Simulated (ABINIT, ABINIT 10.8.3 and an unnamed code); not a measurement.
# WO3 (Pm-3m): Bethe-Salpeter spectra with ABINIT

Aim: the absorption spectrum of WO3 (Pm-3m) with electron-hole interaction, and what each part of the kernel does.

Calculated with ABINIT 10.8.3 and the unnamed code; LDA and many-body steps on it, plane waves.

## (1) Starting point

Symmetry: Pm-3m, No. 221, cubic system. The conventional cell has a = 3.806 Å, b = 3.806 Å, c = 3.806 Å, α = 90.00°, β = 90.00°, γ = 90.00°. Nearest to W lie 6 O at 1.90 Å. Nearest to O lie 2 W at 1.90 Å. Farther neighbours and most contacts between anions are not listed.

The cell and positions are those that the Materials Project relaxed with its own functionals (PBE, PBE+U or r2SCAN), kept fixed. Spin-orbit coupling is left out unless a step names it.

## (2) Empty states on the mesh, 4×4×4 mesh, 47 bands

This step: ABINIT 10.8.3; DFT, LDA, plane waves, norm-conserving pseudopotentials.

The sums over transitions need many empty states on a uniform mesh; this step solves for them.

run.abi reads:

```
acell 3*1.0 Angstrom
rprim 
  3.806204750000 0.000000000000 0.000000000000
  0.000000000000 3.806204750000 0.000000000000
  0.000000000000 0.000000000000 3.806204750000
ntypat 2
znucl 74 8
natom 4
typat 1 2 2 2
xred 
  0.000000000000 0.000000000000 0.000000000000
  0.000000000000 0.000000000000 0.500000000000
  0.000000000000 0.500000000000 0.000000000000
  0.500000000000 0.000000000000 0.000000000000
pp_dirpath "pseudos"
pseudos "W.upf, O.upf"
ecut 36
ngkpt 4 4 4
nshiftk 1
shiftk 0 0 0
kptopt 1
chksymbreak 0
iscf -2
irdden 1
istwfk *1
nband 47
nbdbuf 4
tolwfr 1e-09
nstep 60
prtvol 0
indata_prefix "in"
outdata_prefix "out"
tmpdata_prefix "tmp"
```

The run is started by

```bash
$ OMP_NUM_THREADS=1 mpirun -n 4 abinit run.abi > log
```

Numbers of over 12 decimals in the logs are rounded to 6 here.

The log of the run:

```text
.Version 10.8.3 of ABINIT. v10.8.2 released Aug 2026.

 Symmetries : space group Pm -3 m (#221); Bravais cP (primitive cubic)
[... echo of the input left out ...]
== DATASET  1 ==================================================================
-   mpi_nproc: 4, omp_nthreads: 1 (-1 if OMP is not activated)

--- !DatasetInfo
iteration_state: {dtset: 1, }
dimensions: {natom: 4, nkpt: 10, mband: 47, nsppol: 1, nspinor: 1, nspden: 1, mpw: 3887, }
cutoff_energies: {ecut:  36.0, pawecutdg:  -1.0, }
[...]
0.64683    0.73337    0.73337    0.73337    0.92277    0.92277    0.92277    1.00435
   1.04472    1.06006    1.06006    1.06006    1.09046    1.09046    1.09046    1.22088
   1.22088    1.22088    1.48738    1.48738    1.48738    1.49914    1.49914
 prteigrs : prtvol=0 or 1, do not print more k-points.

== END DATASET(S) ==============================================================
================================================================================

 -outvars: echo values of variables after computation  --------
            nband          47
             nkpt          10
          spgroup         221
 [... the other variables as echoed above ...]

 Calculation completed.
```

Elapsed: 21 s, on 4 MPI ranks of Arm Neoverse N1, shared host; peak memory 0.31 GiB.

This step gave:

| Property | Result |
| --- | --- |
| gap | 0.5374 eV |
| k of the valence top | 0.5, 0.5, 0.5 |
| k of the conduction bottom | 0, 0, 0 |
| least direct gap | 1.602 eV |
| k points computed | 10 |
| lowest point of the top converged band, above the valence top | 31.47 eV |

On this mesh the gap is 0.537 eV.

The density comes from a self-consistent run that is not shown.

## (3) Screening, 4×4×4 mesh, 43 bands, screening to 98 eV

The RPA dielectric matrix is built and inverted for each q.

This step: RPA screening on LDA, plane waves, norm-conserving pseudopotentials.

Changes to run.abi since step 2:

```diff
@@ -22,10 +22,11 @@
 chksymbreak 0
-iscf -2
-irdden 1
 istwfk *1
-nband 47
-nbdbuf 4
-tolwfr 1e-09
-nstep 60
-prtvol 0
+occopt 1
+irdwfk 1
+optdriver 3
+nband 43
+ecuteps 3.6
+inclvkb 2
+awtr 1
+symchi 1
 indata_prefix "in"
```

The log of the run:

```text
.Version 10.8.3 of ABINIT. v10.8.2 released Aug 2026.

 Symmetries : space group Pm -3 m (#221); Bravais cP (primitive cubic)
[... echo of the input left out ...]
== DATASET  1 ==================================================================
-   mpi_nproc: 4, omp_nthreads: 1 (-1 if OMP is not activated)

--- !DatasetInfo
iteration_state: {dtset: 1, }
dimensions: {natom: 4, nkpt: 10, mband: 43, nsppol: 1, nspinor: 1, nspden: 1, mpw: 3887, }
cutoff_energies: {ecut:  36.0, pawecutdg:  -1.0, }
[...]
--------------------------------------------------------------------------------
[... chi0 elements left out ...]
 For q-point:  0.000010 0.000020 0.000030
  dielectric constant =  16.5359
  dielectric constant without local fields =  17.2087

  Average fulfillment of the sum rule on Im[epsilon] for q-point    1 :     34.60  [%]
[... wings left out ...]
  q-point number  2        q = ( 0.250000, 0.000000, 0.000000) [r.l.u.]
--------------------------------------------------------------------------------
[... chi0 elements left out ...]
  Average fulfillment of the sum rule on Im[epsilon] for q-point    2 :     59.66  [%]

 [... 8 further q-points ...]
```

Wall time 22 s (4 MPI ranks); peak memory 0.74 GiB; 88 s of CPU time.

Numbers from this step:

```yaml
eps_infinity_with_local_fields_on_this_mesh_along_the_program_s_q_direction: 16.54
the_same_without_local_fields: 17.21
plasma_frequency: 28.29 eV
plane_waves_in_the_screening_matrix: 123
```

Local fields lower ε∞ by 4 %. On a Γ-centred mesh this coarse the value itself is usually too large, while a short band sum pulls it down.

## (4) Self-energy, 4×4×4 mesh, 43 bands, screening to 98 eV

The self-energy is evaluated for the states that the input lists, and the levels follow from it, in one-shot runs by the linearised quasiparticle equation.

This step: G0W0 on LDA, plane waves, norm-conserving pseudopotentials.

Changes to run.abi since step 3:

```diff
@@ -25,8 +25,17 @@
 irdwfk 1
-optdriver 3
+optdriver 4
 nband 43
+gwcalctyp 0
+ecutsigx 36
+symsigma 1
+nkptgw 2
+kptgw 
+  0.5000000000 0.5000000000 0.5000000000
+  0.0000000000 0.0000000000 0.0000000000
+bdgw 
+  14 19
+  14 19
 ecuteps 3.6
-inclvkb 2
-awtr 1
-symchi 1
+irdscr 1
+ppmodel 1
 indata_prefix "in"
```

The log of the run:

```text
.Version 10.8.3 of ABINIT. v10.8.2 released Aug 2026.

 Symmetries : space group Pm -3 m (#221); Bravais cP (primitive cubic)
[... echo of the input left out ...]
== DATASET  1 ==================================================================
-   mpi_nproc: 4, omp_nthreads: 1 (-1 if OMP is not activated)

--- !DatasetInfo
iteration_state: {dtset: 1, }
dimensions: {natom: 4, nkpt: 10, mband: 43, nsppol: 1, nspinor: 1, nspden: 1, mpw: 3887, }
cutoff_energies: {ecut:  36.0, pawecutdg:  -1.0, }
[...]
Band     E0 <VxcDFT>   SigX SigC(E0)      Z dSigC/dE  Sig(E)    E-E0       E
[...]
18   4.007 -16.564 -11.423  -3.170   0.805  -0.242 -14.977   1.587   5.593
       19   4.007 -16.564 -11.423  -3.170   0.805  -0.242 -14.977   1.587   5.593

== END DATASET(S) ==============================================================
================================================================================

 -outvars: echo values of variables after computation  --------
           etotal      0.0000000000E+00
            nband          43
             nkpt          10
          spgroup         221
 [... the other variables as echoed above ...]

 Calculation completed.
```

Run time: 6.3 s. Hardware: 4 MPI ranks; peak memory 0.56 GiB.

This step gave:

```
G0W0 gap on the points computed              : 1.695 eV
starting gap on the mesh                     : 0.5374 eV
k of the valence top                         : 0.5, 0.5, 0.5
k of the conduction bottom                   : 0, 0, 0
least direct G0W0 gap on the computed points : 2.819 eV
```

The gap on the mesh goes from 0.54 eV to 1.69 eV, a correction of +1.16 eV.

The gap opens by 1.158 eV; the next steps shift the empty bands rigidly by 1.158 eV. The least direct G0W0 gap is 2.819 eV, so this shift leaves the direct transitions −0.06 eV off.

## (5) Excitons

Optical absorption needs the electron-hole interaction, solved here in a basis of vertical transitions on the mesh.

This step: Bethe-Salpeter equation on LDA with a scissors shift, plane waves, norm-conserving pseudopotentials.

Changes to run.abi since step 4:

```diff
@@ -25,17 +25,17 @@
 irdwfk 1
-optdriver 4
-nband 43
-gwcalctyp 0
-ecutsigx 36
-symsigma 1
-nkptgw 2
-kptgw 
-  0.5000000000 0.5000000000 0.5000000000
-  0.0000000000 0.0000000000 0.0000000000
-bdgw 
-  14 19
-  14 19
+optdriver 99
+bs_calctype 1
+mbpt_sciss 1.158 eV
+bs_loband 8
+nband 19
+bs_exchange_term 1
+bs_coulomb_term 11
+bs_coupling 0
+bs_algorithm 1
+bs_freq_mesh 0 9 0.05 eV
+zcut 0.15 eV
 ecuteps 3.6
+ecutwfn 18
+inclvkb 2
 irdscr 1
-ppmodel 1
 indata_prefix "in"
```

The log of the run:

```text
.Version 10.8.3 of ABINIT. v10.8.2 released Aug 2026.

 Symmetries : space group Pm -3 m (#221); Bravais cP (primitive cubic)
[... echo of the input left out ...]
== DATASET  1 ==================================================================
-   mpi_nproc: 4, omp_nthreads: 1 (-1 if OMP is not activated)

--- !DatasetInfo
iteration_state: {dtset: 1, }
dimensions: {natom: 4, nkpt: 10, mband: 19, nsppol: 1, nspinor: 1, nspden: 1, mpw: 1376, }
cutoff_energies: {ecut:  18.0, pawecutdg:  -1.0, }
electrons: {nelect:   3.20000000E+01, charge:   0.00000000E+00, occopt:   1.00000000E+00, tsmear:   1.00000000E-02, }

 Exciton: Calculation of dielectric properties by solving the Bethe-Salpeter equation
 in frequency domain and reciprocal space on a transitions basis set.
 Based on a program developed by L. Reining, V. Olevano, F. Sottile,
 S. Albrecht, and G. Onida. Incorporated in ABINIT by M. Giantomassi.

.Using double precision arithmetic ; gwpc =  8

[... cell and pseudopotentials left out ...]
--------------------------------------------------------------------------------

 ==== K-mesh for the wavefunctions ====
 Number of points in the irreducible wedge :    10
[... list of points left out ...]
 Together with 48 symmetry operations and time-reversal symmetry
 yields    64 points in the full Brillouin Zone.

 ==== Q-mesh for the screening function ====
 Number of points in the irreducible wedge :    10
[... list of points left out ...]
 Together with 48 symmetry operations and time-reversal symmetry
 yields    64 points in the full Brillouin Zone.

 vcoul_init : cutoff-mode = AUXILIARY_FUNCTION
 q-points for optical limit:   1
     1)      0.000010    0.000020    0.000030
 setmesh: FFT mesh size selected  =    20x   20x   20
          total number of points  =         8000

 ==== Fundamental parameters for the solution of the Bethe-Salpeter equation: ====
 Algorithm: Direct diagonalization.
 Dimension of the v, W matrices,  npweps  = 123
 Cutoff for the wavefunctions,    npwwfn  = 1357
 Number of k-points in the IBZ,   nkibz   = 10
 Highest empty band included,     nband   = 19
 === Spin UP ===
 Number of resonant transitions          1728
 Lowest occupied state                   8
 Highest occupied state                  16
 Lowest unoccupied state                 17
 Highest unoccupied state                19
 Minimum frequency [eV]           Emin    =   0.00
 Maximum frequency [eV]           Emax    =   9.00
 Frequency step [eV]              dE      =   0.05
 Lorentzian broadening [eV]       eta     =   0.15
 RPA L0 with KS energies and KS wavefunctions
 Scissors operator energy [eV] =          1.16
 Local fields effects (v term) included
 Excitonic effects (W term) included
 Full W_GG' included
 W is read from an external SCR file
 Resonant-only calculation (Hermitian case)

 Calculating epsilon_Macro(q-->0,w), along the following directions:
 q = (  1.144751  0.000000  0.000000) [r.l.u.]
 q = (  0.000000  1.144751  0.000000) [r.l.u.]
 q = (  0.000000  0.000000  1.144751) [r.l.u.]
 q = (  1.144751  0.000000  0.000000) [r.l.u.]
 q = (  0.000000  1.144751  0.000000) [r.l.u.]
 q = (  0.000000  0.000000  1.144751) [r.l.u.]
 Number of electrons calculated from density =   31.9682; Expected =   32.0000
 average of density, n =  0.085910
 r_s =    1.4059
 omega_plasma =   28.2734 [eV]

. Writing resonant excitonic Hamiltonian on file out_BSR; file size=   0.02 [Gb].
 Direct diagonalization of the resonant excitonic Hamiltonian, Matrix size= 1728
. Using LAPACK sequential version.
 Excitonic eigenvalues in eV up to n=   32
   2.46280   2.46287   2.46294   2.49048   2.49054   2.49056   2.58687   2.58688
   2.58798   2.63095   2.63096   2.63099   2.63284   2.63288   2.63289   2.65335
   2.65344   2.65867   2.68104   2.68104   2.68104   2.68104   2.68104   2.68104
   2.71126   2.71127   2.71127   2.71132   2.71132   2.71135   2.74136   2.74139

 First excitonic eigenvalue=    2.46 [eV]
 Last  excitonic eigenvalue=   15.21 [eV]

 GW  direct gap       2.76  0.00 [eV]
 EXC direct gap       2.46  0.00 [eV]
 EXC binding energy   0.30  0.00 [eV]

 Excitonic eigenvalues up to the GW energy gap [eV]
  1 (  2.46  0.00)
  2 (  2.46  0.00)
  3 (  2.46  0.00)
  4 (  2.49  0.00)
  5 (  2.49  0.00)
  6 (  2.49  0.00)
[...]
34 (  2.74  0.00)
 35 (  2.74  0.00)
 36 (  2.74  0.00)

 Macroscopic dielectric function:
 omega [eV] <KS_RPA_nlf>  <GW_RPA_nlf>  <BSE>
   0.0000  15.0994   0.0000   9.9194   0.0000  11.1922   0.0000
   0.0500  15.1096   0.0627   9.9216   0.0136  11.1955   0.0202
   0.1000  15.1400   0.1261   9.9284   0.0273  11.2055   0.0406
   0.1500  15.1911   0.1907   9.9397   0.0411  11.2222   0.0611
   0.2000  15.2633   0.2574   9.9555   0.0551  11.2457   0.0819
   0.2500  15.3573   0.3268   9.9760   0.0692  11.2761   0.1031
   0.3000  15.4742   0.3997  10.0012   0.0836  11.3135   0.1247
   0.3500  15.6151   0.4772  10.0312   0.0983  11.3581   0.1469
   0.4000  15.7816   0.5603  10.0660   0.1133  11.4101   0.1699
   0.4500  15.9755   0.6502  10.1059   0.1288  11.4698   0.1936

 Writing KS-RPA macroscopic dielectric function without local fields to file: out_RPA_NLF_MDF
 Writing GW-RPA macroscopic dielectric function without local fields to file: out_GW_NLF_MDF
 Writing EXC Macroscopic dielectric function to file: out_EXC_MDF

== END DATASET(S) ==============================================================
================================================================================

 -outvars: echo values of variables after computation  --------
           etotal      0.0000000000E+00
            nband          19
             nkpt          10
          spgroup         221
 [... the other variables as echoed above ...]

 Calculation completed.
```

Elapsed: 84 s, on 4 MPI ranks; peak memory 0.42 GiB; 5.6 min of CPU time.

This step gave:

```
direct gap of the transition levels                            : 2.760 eV
transitions in the window                                      : 1728
first strong exciton (over a fiftieth of the strongest listed) : 2.490 eV
lowest state                                                   : 2.463 eV
binding of the lowest state below the direct gap               : 0.2967 eV
Coulomb term of one mesh cell                                  : 0.1624 eV
```

The binding is 1.8 times the screened Coulomb term of one mesh cell (0.16 eV), so it is not shown settled.

The lowest state lies at 2.463 eV, 0.297 eV under the direct gap.

Lines within 3 meV are set at the lowest of them, and the highest group, which the list may cut short, is left out. Lines of the exciton spectrum (strongest = 100):

| position (eV) | lines merged | oscillator strength, relative |
| --- | --- | --- |
| 2.463 | 3 | 0.0 |
| 2.490 | 3 | 100 |
| 2.587 | 3 | 0.0 |
| 2.631 | 6 | 13 |

The ε₂ has structure finer than the step of the table below, so its rows give means over 0.25 eV, whole bins alone (the curve runs from 0 to 9 eV). Peaks (eV: height): BSE 2.500: 61.9, 5.000: 19.1; no electron-hole interaction 2.800: 59.2, 5.350: 20.9; Kohn-Sham, no shift 1.650: 59.8, 4.200: 20.9.

Mean over the three Cartesian directions of q; broadening 0.15 eV; transition window only. Limits: finite bands, cutoff and mesh; no spin-orbit coupling; coarse k mesh; exciton not shown settled in the k mesh. ε₂ against photon energy; means over each step:

| photon energy (eV) | BSE | no electron-hole interaction | Kohn-Sham, no shift |
| --- | --- | --- | --- |
| 0.25 | 0.104 | 0.0695 | 0.331 |
| 0.50 | 0.220 | 0.145 | 0.761 |
| 0.75 | 0.365 | 0.236 | 1.47 |
| 1.00 | 0.566 | 0.353 | 3.02 |
| 1.25 | 0.878 | 0.517 | 7.85 |
| 1.50 | 1.43 | 0.770 | 31.4 |
| 1.75 | 2.57 | 1.21 | 44.6 |
| 2.00 | 5.74 | 2.07 | 12.1 |
| 2.25 | 19.8 | 4.27 | 4.31 |
| 2.50 | 51.9 | 12.7 | 2.47 |
| 2.75 | 22.7 | 45.8 | 2.55 |
| 3.00 | 6.71 | 30.0 | 2.89 |
| 3.25 | 3.18 | 7.80 | 2.74 |
| 3.50 | 2.38 | 3.40 | 3.01 |
| 3.75 | 3.61 | 2.34 | 4.90 |
| 4.00 | 3.68 | 2.97 | 11.0 |
| 4.25 | 3.52 | 2.65 | 18.4 |
| 4.50 | 4.70 | 2.95 | 9.66 |
| 4.75 | 10.8 | 3.36 | 4.41 |
| 5.00 | 17.5 | 6.46 | 4.29 |
| 5.25 | 8.58 | 15.3 | 5.17 |
| 5.50 | 3.74 | 15.8 | 3.01 |
| 5.75 | 2.54 | 7.05 | 1.89 |
| 6.00 | 3.44 | 3.88 | 1.94 |
| 6.25 | 2.99 | 4.99 | 1.13 |
| 6.50 | 1.71 | 4.42 | 0.612 |
| 6.75 | 1.13 | 2.47 | 0.381 |
| 7.00 | 1.06 | 1.84 | 0.244 |
| 7.25 | 0.632 | 1.81 | 0.188 |
| 7.50 | 0.369 | 0.836 | 0.160 |
| 7.75 | 0.255 | 0.544 | 0.133 |
| 8.00 | 0.187 | 0.323 | 0.121 |
| 8.25 | 0.162 | 0.228 | 0.120 |
| 8.50 | 0.136 | 0.183 | 0.0997 |
| 8.75 | 0.112 | 0.158 | 0.0784 |

## (6) Triplet (no exchange term)

Changes to run.abi since step 5:

```diff
@@ -28,5 +28,5 @@
 mbpt_sciss 1.158 eV
-bs_loband 8
+bs_loband 11
 nband 19
-bs_exchange_term 1
+bs_exchange_term 0
 bs_coulomb_term 11
@@ -34,3 +34,3 @@
 bs_algorithm 1
-bs_freq_mesh 0 9 0.05 eV
+bs_freq_mesh 0 7 0.05 eV
 zcut 0.15 eV
```

The log of the run:

```text
.Version 10.8.3 of ABINIT. v10.8.2 released Aug 2026.

 Symmetries : space group Pm -3 m (#221); Bravais cP (primitive cubic)
[... echo of the input left out ...]
== DATASET  1 ==================================================================
-   mpi_nproc: 4, omp_nthreads: 1 (-1 if OMP is not activated)

--- !DatasetInfo
iteration_state: {dtset: 1, }
dimensions: {natom: 4, nkpt: 10, mband: 19, nsppol: 1, nspinor: 1, nspden: 1, mpw: 1376, }
cutoff_energies: {ecut:  18.0, pawecutdg:  -1.0, }
electrons: {nelect:   3.20000000E+01, charge:   0.00000000E+00, occopt:   1.00000000E+00, tsmear:   1.00000000E-02, }

 Exciton: Calculation of dielectric properties by solving the Bethe-Salpeter equation
 in frequency domain and reciprocal space on a transitions basis set.
 Based on a program developed by L. Reining, V. Olevano, F. Sottile,
 S. Albrecht, and G. Onida. Incorporated in ABINIT by M. Giantomassi.

.Using double precision arithmetic ; gwpc =  8

[... cell and pseudopotentials left out ...]
--------------------------------------------------------------------------------

 ==== K-mesh for the wavefunctions ====
 Number of points in the irreducible wedge :    10
[... list of points left out ...]
 Together with 48 symmetry operations and time-reversal symmetry
 yields    64 points in the full Brillouin Zone.

 ==== Q-mesh for the screening function ====
 Number of points in the irreducible wedge :    10
[... list of points left out ...]
 Together with 48 symmetry operations and time-reversal symmetry
 yields    64 points in the full Brillouin Zone.

 vcoul_init : cutoff-mode = AUXILIARY_FUNCTION
 q-points for optical limit:   1
     1)      0.000010    0.000020    0.000030
 setmesh: FFT mesh size selected  =    20x   20x   20
[...]
average of density, n =  0.085910
 r_s =    1.4059
 omega_plasma =   28.2734 [eV]

. Writing resonant excitonic Hamiltonian on file out_BSR; file size=   0.01 [Gb].
 Direct diagonalization of the resonant excitonic Hamiltonian, Matrix size= 1152
. Using LAPACK sequential version.
 Excitonic eigenvalues in eV up to n=   32
   2.44984   2.44992   2.45003   2.45931   2.45938   2.45947   2.58590   2.58650
   2.58651   2.62858   2.62861   2.62862   2.62945   2.62947   2.62950   2.65088
   2.65098   2.65910   2.68103   2.68103   2.68103   2.68105   2.68105   2.68105
   2.71053   2.71053   2.71055   2.71057   2.71059   2.71059   2.74097   2.74097

 First excitonic eigenvalue=    2.45 [eV]
 Last  excitonic eigenvalue=   11.90 [eV]

 GW  direct gap       2.76  0.00 [eV]
 EXC direct gap       2.45  0.00 [eV]
 EXC binding energy   0.31  0.00 [eV]

 Excitonic eigenvalues up to the GW energy gap [eV]
  1 (  2.45  0.00)
  2 (  2.45  0.00)
  3 (  2.45  0.00)
[...]
35 (  2.74  0.00)
 36 (  2.74  0.00)

 Macroscopic dielectric function:
 omega [eV] <KS_RPA_nlf>  <GW_RPA_nlf>  <BSE>
   0.0000  15.0009   0.0000   9.8431   0.0000  11.4860   0.0000
   0.0500  15.0110   0.0626   9.8453   0.0136  11.4897   0.0221
   0.1000  15.0414   0.1259   9.8520   0.0273  11.5006   0.0443
[...]
0.4000  15.6821   0.5595   9.9893   0.1130  11.7242   0.1859
   0.4500  15.8757   0.6493  10.0290   0.1284  11.7895   0.2121

 Writing KS-RPA macroscopic dielectric function without local fields to file: out_RPA_NLF_MDF
 Writing GW-RPA macroscopic dielectric function without local fields to file: out_GW_NLF_MDF
 Writing EXC Macroscopic dielectric function to file: out_EXC_MDF

== END DATASET(S) ==============================================================
================================================================================

 -outvars: echo values of variables after computation  --------
           etotal      0.0000000000E+00
            nband          19
             nkpt          10
          spgroup         221
 [... the other variables as echoed above ...]

 Calculation completed.
```

It took 36 s on 4 MPI ranks; peak memory 0.38 GiB.

The lowest triplet lies at 2.450 eV; without spin-orbit coupling triplets are dark, so no spectrum is read.

(Continued in part 2 of 3.)

[Paths, hosts, dates, memory and timing lines, banners, echoed tables and standing remarks are left out of the program output.]

[Logs are printed without paths, hosts, clocks, repeated set-up lines and the standing remarks that a program may print on its own settings, such as how far it seeks lower states.]

[Runs of the session that timed out or met a known fault of the program may be left out.]

[Hosts, paths, dates, database ids (printed as entryN), source tags and the programs' standing remarks are cut or masked in the printed files.]

[G0W0 gaps are taken among the corrected bands and points alone; a level outside them can change the order at an edge.]

[Where the unnamed code stands beside ABINIT at settings called matched, ABINIT's density can come from a denser mesh and the files from another edition; pairs whose starting gaps differed by over 0.03 eV were left out, so agreement reads better than it is.]
